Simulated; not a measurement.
Entries from a set of simulations; values are calculated unless marked as measured.

```
! title: GaAs (F-43m): from the cell to its phonons
! method: DFT LDA, scalar-relativistic, plane waves, PAW; PAW set soft_1
! program: unnamed code
! settings of one run: cutoff 420 eV, 20×20×20 k-mesh, 4×4×4 q-mesh, fixed occupations, PAW set soft 1
! cost: 7 runs, 22 min in all on 8 threads of Intel Xeon at 2.70GHz, shared host (the runs of this entry)
! notes: The program’s warnings: phonon interpolation lacks quadrupole term. The program warns that the interpolation holds no quadrupole term, so branches close to Γ can be off in this crystal. The PAW files were made for PBE and serve the other functionals too. With the macroscopic field of the longitudinal modes the top of the zone-centre spectrum lies at 286 cm⁻¹, against 269 cm⁻¹ without it. With the field response the log warns that the k mesh is coarse for the force constants too, so the frequencies may not be converged. These are harmonic frequencies at zero temperature: anharmonic shifts, linewidths and thermal expansion are left out.
! space group after relaxation (within 0.01 Å): F-43m
! volume per atom: 22.0 Å³
! gap on the k-mesh: 0.490 eV
! highest optical mode at the zone centre (no LO-TO term): 269 cm⁻¹
! top of the zone-centre spectrum with the field: 286 cm⁻¹
! lowest optical zone-centre mode: 269 cm⁻¹
! mean high-frequency dielectric constant: 14.0
! mean static dielectric constant: 15.8
! largest Born charge (third of the trace): 2.06 e
! lowest mode on the q mesh (acoustic modes at Γ apart): 50.5 cm⁻¹
! highest frequency on the path or at a solved wavevector: 286 cm⁻¹
! zero-point energy per atom: 33.7 meV
! heat capacity at 300 K: 23.2 J/(mol atoms K)
! vibrational entropy at 300 K: 32.7 J/(mol atoms K)
! Debye temperature (second moment): 369 K
! imaginary modes on the 4×4×4 q mesh: none
CELL_PARAMETERS angstrom
0.00000 2.80168 2.80168
2.80168 0.00000 2.80168
2.80168 2.80168 0.00000
ATOMIC_POSITIONS crystal
Ga 0.00000 0.00000 0.00000
As 0.25000 0.25000 0.25000
```

[Logs are printed without paths, hosts, clocks, repeated set-up lines and the standing remarks that a program may print on its own settings, such as how far it seeks lower states.]

[Hosts, paths, dates, database ids (printed as entryN), source tags and the programs' standing remarks are cut or masked in the printed files.]
